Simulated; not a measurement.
**V_Sr (−2) in a 54-atom cell of SrO (Fm-3m)**

Aim: the structure, spin and electronic states of V_Sr in SrO (Fm-3m) with charge −2. The model is a cell of 54 host atoms with 1 Sr taken out.

Calculated with an electronic-structure code; plane-wave PAW DFT, r2SCAN; relaxation and single points of a defect supercell at fixed charge in a uniform background.

## 1. Starting point

The cell holds 53 atoms: 26 Sr and 27 O. Its edges and angles: a = 10.782 Å, b = 10.782 Å, c = 10.782 Å, α = 60.0°, β = 60.0°, γ = 60.0°. It derives from SrO (space group Fm-3m). Nearest the centre at fractional (0.500, 0.500, 0.500): O29 at 2.54 Å, O45 at 2.54 Å, O35 at 2.54 Å, O51 at 2.54 Å, O47 at 2.54 Å, O33 at 2.54 Å, Sr9 at 3.59 Å, Sr11 at 3.59 Å. The cell carries charge −2.

As a file:

```xyz
53
Lattice="0.0000 7.6243 7.6243 7.6243 0.0000 7.6243 7.6243 7.6243 0.0000" Properties=species:S:1:pos:R:3 pbc="T T T"
Sr    2.5414    2.5414    2.5414
O     0.0000    0.0000    0.0000
Sr    5.0829    5.0829    2.5414
O     2.5414    2.5414    0.0000
Sr    7.6243    7.6243    2.5414
O     5.0829    5.0829    0.0000
Sr    5.0829    2.5414    5.0829
O     2.5414    0.0000    2.5414
Sr    7.6243    5.0829    5.0829
O     5.0829    2.5414    2.5414
Sr   10.1657    7.6243    5.0829
O     7.6243    5.0829    2.5414
Sr    7.6243    2.5414    7.6243
O     5.0829    0.0000    5.0829
Sr   10.1657    5.0829    7.6243
O     7.6243    2.5414    5.0829
Sr   12.7072    7.6243    7.6243
O    10.1657    5.0829    5.0829
Sr    2.5414    5.0829    5.0829
O     0.0000    2.5414    2.5414
Sr    5.0829    7.6243    5.0829
O     2.5414    5.0829    2.5414
Sr    7.6243   10.1657    5.0829
O     5.0829    7.6243    2.5414
Sr    5.0829    5.0829    7.6243
O     2.5414    2.5414    5.0829
O     5.0829    5.0829    5.0829
Sr   10.1657   10.1657    7.6243
O     7.6243    7.6243    5.0829
Sr    7.6243    5.0829   10.1657
O     5.0829    2.5414    7.6243
Sr   10.1657    7.6243   10.1657
O     7.6243    5.0829    7.6243
Sr   12.7072   10.1657   10.1657
O    10.1657    7.6243    7.6243
Sr    2.5414    7.6243    7.6243
O     0.0000    5.0829    5.0829
Sr    5.0829   10.1657    7.6243
O     2.5414    7.6243    5.0829
Sr    7.6243   12.7072    7.6243
O     5.0829   10.1657    5.0829
Sr    5.0829    7.6243   10.1657
O     2.5414    5.0829    7.6243
Sr    7.6243   10.1657   10.1657
O     5.0829    7.6243    7.6243
Sr   10.1657   12.7072   10.1657
O     7.6243   10.1657    7.6243
Sr    7.6243    7.6243   12.7072
O     5.0829    5.0829   10.1657
Sr   10.1657   10.1657   12.7072
O     7.6243    7.6243   10.1657
Sr   12.7072   12.7072   12.7072
O    10.1657   10.1657   10.1657
```

The host's dielectric constants go in as inputs: 3.86 for the electrons alone, 21.43 with the ions, computed on the host (DFPT, PBEsol, on the r2SCAN cell), and a cell off the functional's own equilibrium shifts the ionic part.

The relaxed host is scaled by −1.5 % along all axes; the dielectric constants are those of the unstrained host.

The cell's shortest repeat is 10.8 Å.

## 2. Relaxing the atoms, r2SCAN

Each atom starts 0.05 Å or so off its site in a random direction: a symmetric start keeps its symmetry, and would miss off-centre moves and Jahn–Teller distortions. Forces are taken at one point at (¼, ¼, ¼). The cell holds 2 electrons more than the neutral one, with a uniform background that keeps it neutral on the whole.

The input, qm2.relax/input.yaml:

```yaml
crystal:
  lattice:
    - [0.0, 2.54143393, 2.54143393]
    - [2.54143393, 0.0, 2.54143393]
    - [2.54143393, 2.54143393, 0.0]
  atoms:
    - { symbol: Sr, position: [0.5, 0.5, 0.5] }
    - { symbol: O, position: [0.0, 0.0, 0.0] }
  supercell: [3, 3, 3]
  defects: [{ vacancy: 26 }]
total_charge: -2
basis:
  ecutwfc: 500
  xc_grid: 2
hamiltonian:
  xc: r2scan
  pseudopotentials: { kind: paw, paw: { folder: soft_1 } }
kpoints:
  mp_grid: { grid: [1, 1, 1], shift: [0.25, 0.25, 0.25] }
scf:
  occupations: { method: fixed }
  max_iter: 60
output:
  forces: true
  charged_corrections: { epsilon: 3.86, static_epsilon: 21.43 }
relax:
  f_tol: 0.02
  max_steps: 80
  random_displacement: { amplitude: 0.05, seed: 4046 }
checkpoint:
  write: "../qm2.relax.run"
  compress: false
  write_wavefunctions: true
  write_every: 100000
```

On the command line:

```
$ dft run input.yaml --threads 8 --pin off --max-ram 15073MiB --backend cpu --events-out ev --progress --plain --runs-dir out
```

Numbers of over 12 decimals in the logs are rounded to 6 here.

Output:

```text
[... repeated set-up lines and file paths are left out, and long positions are rounded to six places ...]
Engine: dft, aarch64-unknown-linux-gnu
Pseudopotentials: kind: paw
Pseudopotential: Sr, paw, valence charge 10, recommended cutoff 500 eV (meta_gga), soft_1/Sr.paw
Pseudopotential: O, paw, valence charge 6, recommended cutoff 500 eV (meta_gga), soft_1/O.paw
Functional definition: r2SCAN
  parameter k0 = 0.174
  parameter k1 = 0.065
  parameter a1 = 4.9479
  exchange = r2scan_x(k0 = k0, k1 = k1, a1 = a1)
  correlation = r2scan_c
Crystal: 53 atoms, lattice volume = 886.401 Å³
Basis set: ecut = 500 eV, 22419 PW (Γ), exchange–correlation on 160×160×160 points (8 copies of the dense FFT grid, shifted against one another)
Bands: 265, of which v1, the nominal top of the filled ones, is band 212 counted from 1 (211 counted from 0)
Symmetry: 1 space group operations
k-points: 1
Non-local potential: Sr, projectors of the file, l = 0: 3, l = 1: 2, l = 2: 2
Non-local potential: O, projectors of the file, l = 0: 2, l = 1: 2, l = 2: 1
PAW form: soft (Blöchl's): semilocal exchange-correlation on the pseudo side does not see the compensation charge
PAW frozen core: Sr, regenerated for the run's functional (the file was generated under x = pbe(κ = 0.804, μ = 0.219515), c = pbe(β = 0.066725))
PAW frozen core: O, regenerated for the run's functional (the file was generated under x = pbe(κ = 0.804, μ = 0.219515), c = pbe(β = 0.066725))
PAW one-centre angular grid: Sr, 302 points (default); XC on 160 Gauss nodes
PAW one-centre angular grid: O, 302 points (default); XC on 160 Gauss nodes
Initial density: superposition of atomic densities (chi_scale 0.1, normalization cell, long waves kept (reshape's long-wave potential 0.27 eV rms))
Initial wavefunctions: pseudopotential atomic-orbital guess
Functional: x = r2scan, c = r2scan; τ floored in thin density (d = 2e-4 eV/Å³)
SCF iter   1: F=—  HF=-107849.639219 eV  |F-HF|=—  |Δ(HF+E_count)|=         —  Δρ=7.85e-2  dr2=4.50e1  dr2_τ=2.00e0  ethr=3.10e-3  ⟨swp⟩=12.0  Hψ=1309  notcnv=0  defer=53
preconditioner: auto → Resta (q_TF=auto, 2.413 Å⁻¹)  ε∞=3.2  [insulator: Δε(μ)=1.744 eV  Ē_g=16.127 eV  n_scr=180 (ndim 8)  ℏωp=24.1 eV  f_vac=0.002  ε∞_Penn≈3.2]
SCF iter   2: F=—  HF=-107848.493380 eV  |F-HF|=—  |Δ(HF+E_count)|=    1.15e0  Δρ=3.11e-2  dr2=1.07e1  dr2_τ=1.53e0  ethr=3.10e-3  ⟨swp⟩=6.0  Hψ=486  notcnv=0  defer=50
SCF iter   3: F=—  HF=-107848.127518 eV  |F-HF|=—  |Δ(HF+E_count)|=   3.66e-1  Δρ=1.57e-2  dr2=2.62e0  dr2_τ=1.05e-1  ethr=2.51e-3  ⟨swp⟩=2.0  Hψ=305  notcnv=0  defer=50
SCF iter   4: F=—  HF=-107849.055804 eV  |F-HF|=—  |Δ(HF+E_count)|=   9.28e-1  Δρ=9.60e-3  dr2=6.17e-1  dr2_τ=8.35e-2  ethr=6.17e-4  ⟨swp⟩=3.0  Hψ=408  notcnv=0  defer=50
SCF iter   5: F=—  HF=-107848.954446 eV  |F-HF|=—  |Δ(HF+E_count)|=   1.01e-1  Δρ=2.73e-3  dr2=5.95e-2  dr2_τ=5.79e-3  ethr=1.45e-4  ⟨swp⟩=5.0  Hψ=452  notcnv=0  defer=51
SCF iter   6: F=—  HF=-107848.958401 eV  |F-HF|=—  |Δ(HF+E_count)|=   3.95e-3  Δρ=5.73e-4  dr2=2.58e-3  dr2_τ=2.90e-4  ethr=1.40e-5  ⟨swp⟩=3.0  Hψ=385  notcnv=0  defer=51
SCF iter   7: F=—  HF=-107848.961323 eV  |F-HF|=—  |Δ(HF+E_count)|=   2.92e-3  Δρ=3.16e-4  dr2=7.75e-4  dr2_τ=7.45e-5  ethr=6.09e-7  ⟨swp⟩=2.0  Hψ=432  notcnv=0  defer=51
SCF iter   8: F=—  HF=-107848.961233 eV  |F-HF|=—  |Δ(HF+E_count)|=   8.99e-5  Δρ=9.23e-5  dr2=8.56e-5  dr2_τ=8.14e-6  ethr=1.83e-7  ⟨swp⟩=3.0  Hψ=395  notcnv=0  defer=51
SCF iter   9: F=—  HF=-107848.961257 eV  |F-HF|=—  |Δ(HF+E_count)|=   2.34e-5  Δρ=3.04e-5  dr2=1.11e-5  dr2_τ=6.89e-7  ethr=2.02e-8  ⟨swp⟩=2.0  Hψ=382  notcnv=0  defer=51
SCF iter  10: F=-107848.961257 eV  HF=-107848.961261 eV  |F-HF|=4.42e-6  |Δ(HF+E_count)|=   4.21e-6  Δρ=2.93e-5  dr2=6.67e-6  dr2_τ=7.10e-7  ethr=2.36e-9  ⟨swp⟩=5.0  Hψ=932  notcnv=0
SCF 1 converged in 10 iterations: F = -107848.961257 eV  dr2 = 6.67e-6
  greatest PAW one-centre occupation: 0.989 electrons in one spin orbital (limit 2), on the Sr atom at site 4 (counted from 0), in its partial waves of l = 0
relax step   1: F+E_penalty+E_count = -107848.96125652 eV  Δ(F+E_penalty+E_count) = +0.000e0 eV  max|allowed force component| = 2.101e0 eV/Å  Δτ_max = 0.0000 Å  (10 SCF iters, dr2 threshold 1.00e-5 eV, accepted)
[... the SCF cycles and remarks between the steps are left out from here to the last step ...]
relax step   2: F+E_penalty+E_count = -107851.06626445 eV  Δ(F+E_penalty+E_count) = -2.105e0 eV  max|allowed force component| = 8.520e-1 eV/Å  Δτ_max = 0.1994 Å  (7 SCF iters, dr2 threshold 1.00e-4 eV, accepted)
relax step   3: F+E_penalty+E_count = -107851.40061688 eV  Δ(F+E_penalty+E_count) = -3.344e-1 eV  max|allowed force component| = 1.656e-2 eV/Å  Δτ_max = 0.0664 Å  (6 SCF iters, dr2 threshold 4.54e-5 eV, accepted)
iter 1 solved again at ethr=3.96e-9 eV; its pass at ethr=3.10e-3 eV (dr2=1.68e-5 eV) is discarded
SCF iter   1: F=—  HF=-107851.400625 eV  |F-HF|=—  |Δ(HF+E_count)|=         —  Δρ=4.81e-5  dr2=1.68e-5  dr2_τ=2.15e-6  ethr=3.96e-9  ⟨swp⟩=1.0  Hψ=678  notcnv=0  defer=50
SCF iter   2: F=—  HF=-107851.400625 eV  |F-HF|=—  |Δ(HF+E_count)|=   6.64e-7  Δρ=1.83e-5  dr2=2.49e-6  dr2_τ=5.29e-7  ethr=3.95e-9  ⟨swp⟩=2.0  Hψ=404  notcnv=0  defer=50
SCF iter   3: F=—  HF=-107851.400625 eV  |F-HF|=—  |Δ(HF+E_count)|=   4.49e-7  Δρ=9.48e-6  dr2=7.94e-7  dr2_τ=4.73e-8  ethr=5.87e-10  ⟨swp⟩=2.0  Hψ=404  notcnv=0  defer=50
SCF iter   4: F=—  HF=-107851.400626 eV  |F-HF|=—  |Δ(HF+E_count)|=   4.64e-7  Δρ=4.39e-6  dr2=1.93e-7  dr2_τ=1.07e-8  ethr=1.87e-10  ⟨swp⟩=2.0  Hψ=291  notcnv=0  defer=50
SCF iter   5: F=-107851.400626 eV  HF=-107851.400626 eV  |F-HF|=2.43e-9  |Δ(HF+E_count)|=   9.24e-8  Δρ=1.36e-6  dr2=1.92e-8  dr2_τ=1.21e-9  ethr=2.36e-11  ⟨swp⟩=4.0  Hψ=878  notcnv=0
SCF 4 converged in 5 iterations: F = -107851.400626 eV  dr2 = 1.92e-8
relax step   4: F+E_penalty+E_count = -107851.40062561 eV  Δ(F+E_penalty+E_count) = -8.732e-6 eV  max|allowed force component| = 1.665e-2 eV/Å  Δτ_max = 0.0000 Å  (5 SCF iters, accepted)
NSCF: frozen V_eff on 1 k-points
the band table was solved once a step of the walk had ended and its energy, with any forces and stress, was formed, with the checks that follow a solve (1398 applications of the Hamiltonian). They found nothing against the state; [...]
iter 1 solved again at ethr=4.53e-12 eV; its pass at ethr=3.10e-3 eV (dr2=1.92e-8 eV) is discarded
SCF iter   1: F=—  HF=-107851.400626 eV  |F-HF|=—  |Δ(HF+E_count)|=         —  Δρ=1.36e-6  dr2=1.91e-8  dr2_τ=1.20e-9  ethr=4.53e-12  ⟨swp⟩=3.0  Hψ=948  notcnv=0
SCF iter   2: F=-107851.400626 eV  HF=-107851.400626 eV  |F-HF|=2.07e-9  |Δ(HF+E_count)|=   1.05e-9  Δρ=6.08e-7  dr2=5.64e-9  dr2_τ=3.61e-10  ethr=4.50e-12  ⟨swp⟩=4.0  Hψ=639  notcnv=0
SCF 5 converged in 2 iterations: F = -107851.400626 eV  dr2 = 5.64e-9
NSCF: frozen V_eff on 1 k-points
the band table was solved once a step of the walk had ended and its energy, with any forces and stress, was formed, with the checks that follow a solve (952 applications of the Hamiltonian). They found nothing against the state; [...]
SCF converged after 2 iterations
Free energy (F): -107851.400626 eV
Harris-Foulkes:  -107851.400626 eV  (|F-HF|=2.07e-9)
Internal energy: -107851.400626 eV  (E = F + TS)
E sigma→0 (E₀):  -107851.400626 eV
Fermi energy:    7.750514 eV
--- Per-component energies (eV) ---
  E_band       = -1776.588386
  E_kinetic    = 10788.586467
  E_local      = -23878.147664  (includes V_loc(G=0)·N_el)
  E_nonlocal   = 7455.947409
  E_hartree    = 6548.550061
  E_xc         = -6293.000336
  E_vxc        = -7317.887601  (∫ρ·V_xc dr)
  E_paw        = -74954.156222  (= ΣΔE_a)
  E_vpaw       = -2341.019319  (= ΣTr[D̂ρ^β])
  E_aug_tail   = 0.007209  (compensation charges beyond the density's cutoff)
  E_vtau       = 418.822873  (kinetic-family band-sum trace: ∫τ·v_τ [+ j·A + Jᵃ·Aᵃ] dr)
  E_ewald      = -27514.528199
  E_core_change = -4.659352  (= ΣΔE_core)
  E_smearing   = -0.000000  (= −TS)
  E_closure    = -0.000000  (closes the sum)
  E_deformation_potential = -37.669310  (in the stress; not in F)
  Σ components = -107851.400626   (vs F -107851.400626, Δ=0.00e0)
--- Forces (eV/Å), atoms counted from 1 ---
  atom   1  Sr     0.00223059    -0.00228012     0.00357292
  atom   2  O     -0.00302521    -0.00197022     0.00082649
  [... 6 atoms left out ...]
  atom   9  Sr    -0.00275602     0.00498006    -0.00006828
  [... 1 atom left out ...]
  atom  11  Sr     0.00444720     0.00102076    -0.00107112
  [... 17 atoms left out ...]
  atom  29  O     -0.00479642    -0.00495028    -0.01570237
  atom  30  Sr     0.00180169    -0.00272743     0.00340778
  [... 1 atom left out ...]
  atom  32  Sr    -0.00355198    -0.00459895     0.00539427
  atom  33  O     -0.00496456    -0.01442134     0.00457816
  [... 1 atom left out ...]
  atom  35  O      0.01423762     0.00384017    -0.00821536
  [... 9 atoms left out ...]
  atom  45  O     -0.01639556    -0.00500359    -0.00406405
  [... 1 atom left out ...]
  atom  47  O      0.00079874     0.01144159    -0.00097521
  [... 3 atoms left out ...]
  atom  51  O      0.00434400     0.00512000     0.01665498
  [... 2 atoms left out ...]
  max |Σ_I F_I| component: 1.64e-3 eV/Å
--- Charged-cell corrections in eV (Makov–Payne, q = -2.000 e, ε = 21.430) ---
  F (periodic)     = -107851.400626  (uncorrected; the corrections below are reported, never added to it)
  E_corr1          = +0.404069  (monopole, q²α_M/2εL)
  F Makov-Payne    = -107850.996556  (F + E_corr1; no measured alignment; for a localised charge, not one spread in a band: unchecked)
  no potential alignment in this run, which stands beside a crystal: run the host's input off dft write-host-input, and read the two finished runs by dft place-levels (neither reads a slab, a wire or a sheet, whose cell leaves a vacuum)
--- Band table (eV) ---
  k-point 0: bands = ["-25.7167", "-25.6820", "-25.6389", "-25.6373", [... 257 left out ...] "15.8843", "15.9146", "15.9147", "16.0058"]
--- Relaxed structure (4 steps of the walk, 4 accepted, 0 SCFs on fresh bases) ---
  F+E_penalty+E_count = -107851.40062561 eV   max|allowed force component| = 1.665e-2 eV/Å
  atoms:
    - { symbol: Sr, position: [0.166747, 0.165831, 0.166727] }
    - { symbol: O, position: [0.000329, -0.000331, 0.000534] }
    [... 6 atoms left out ...]
    - { symbol: Sr, position: [0.174880, 0.499639, 0.500432] }
    [... 1 atom left out ...]
    - { symbol: Sr, position: [0.175057, 0.499615, 0.825808] }
    [... 17 atoms left out ...]
    - { symbol: O, position: [0.321156, 0.320363, 0.679730] }
    - { symbol: Sr, position: [0.500390, 0.825014, 0.175041] }
    [... 1 atom left out ...]
    - { symbol: Sr, position: [0.500355, 0.824980, 0.500570] }
    - { symbol: O, position: [0.321032, 0.678798, 0.321352] }
    [... 1 atom left out ...]
    - { symbol: O, position: [0.321268, 0.679064, 0.679619] }
    [... 9 atoms left out ...]
    - { symbol: O, position: [0.679713, 0.320390, 0.321252] }
    [... 1 atom left out ...]
    - { symbol: O, position: [0.679646, 0.320362, 0.679719] }
    [... 3 atoms left out ...]
    - { symbol: O, position: [0.679596, 0.678882, 0.321166] }
    [... 2 atoms left out ...]
```

Wall time 44 s (8 threads of Arm Neoverse V2, shared host); peak memory 2.2 GiB; 5.5 min of CPU time.

Relaxation path:

```tsv
step	energy less that of the first step (eV)	largest force component (eV/Å)
1	0.0000	2.1011
2	-2.1050	0.8520
3	-2.4394	0.0166
4	-2.4394	0.0167
```

The atoms that moved most (Å, from the sites as typed, ahead of the random displacement, the mean shift of all atoms taken out):

```tsv
atom	dx	dy	dz	length
O35	0.193	0.000	0.002	0.193
O29	0.000	0.000	-0.192	0.192
O47	0.000	0.192	0.000	0.192
O33	0.001	-0.192	-0.002	0.192
O51	0.000	-0.001	0.192	0.192
O45	-0.191	0.001	0.001	0.191
Sr44	0.000	-0.061	-0.062	0.087
Sr25	0.061	0.061	0.000	0.087
```

The largest force component ends at 0.0167 eV/Å, within the tolerance of 0.02 eV/Å. The energy fell by 2.44 eV, counted from the randomly displaced start.

Neighbours of the ideal centre at the end:

```tsv
atom	distance (Å)
O33	2.727
O45	2.732
O51	2.733
O29	2.733
O35	2.735
O47	2.740
Sr25	3.503
Sr30	3.504
Sr15	3.504
Sr9	3.505
Sr11	3.508
Sr21	3.509
Sr32	3.509
Sr42	3.509
Sr44	3.512
Sr38	3.513
```

(Continued in part 2 of 2.)

[Logs are printed without paths, hosts, clocks, repeated set-up lines and the standing remarks that a program may print on its own settings, such as how far it seeks lower states.]

[Hosts, paths, dates, database ids (printed as entryN), source tags and the programs' standing remarks are cut or masked in the printed files.]

[A defect's name tells the site on which it was built; relaxed atoms can leave that site.]

[For some hosts the program warned that the k-mesh of the response run may be too coarse for force constants and the static dielectric constant; such warnings are not shown here.]
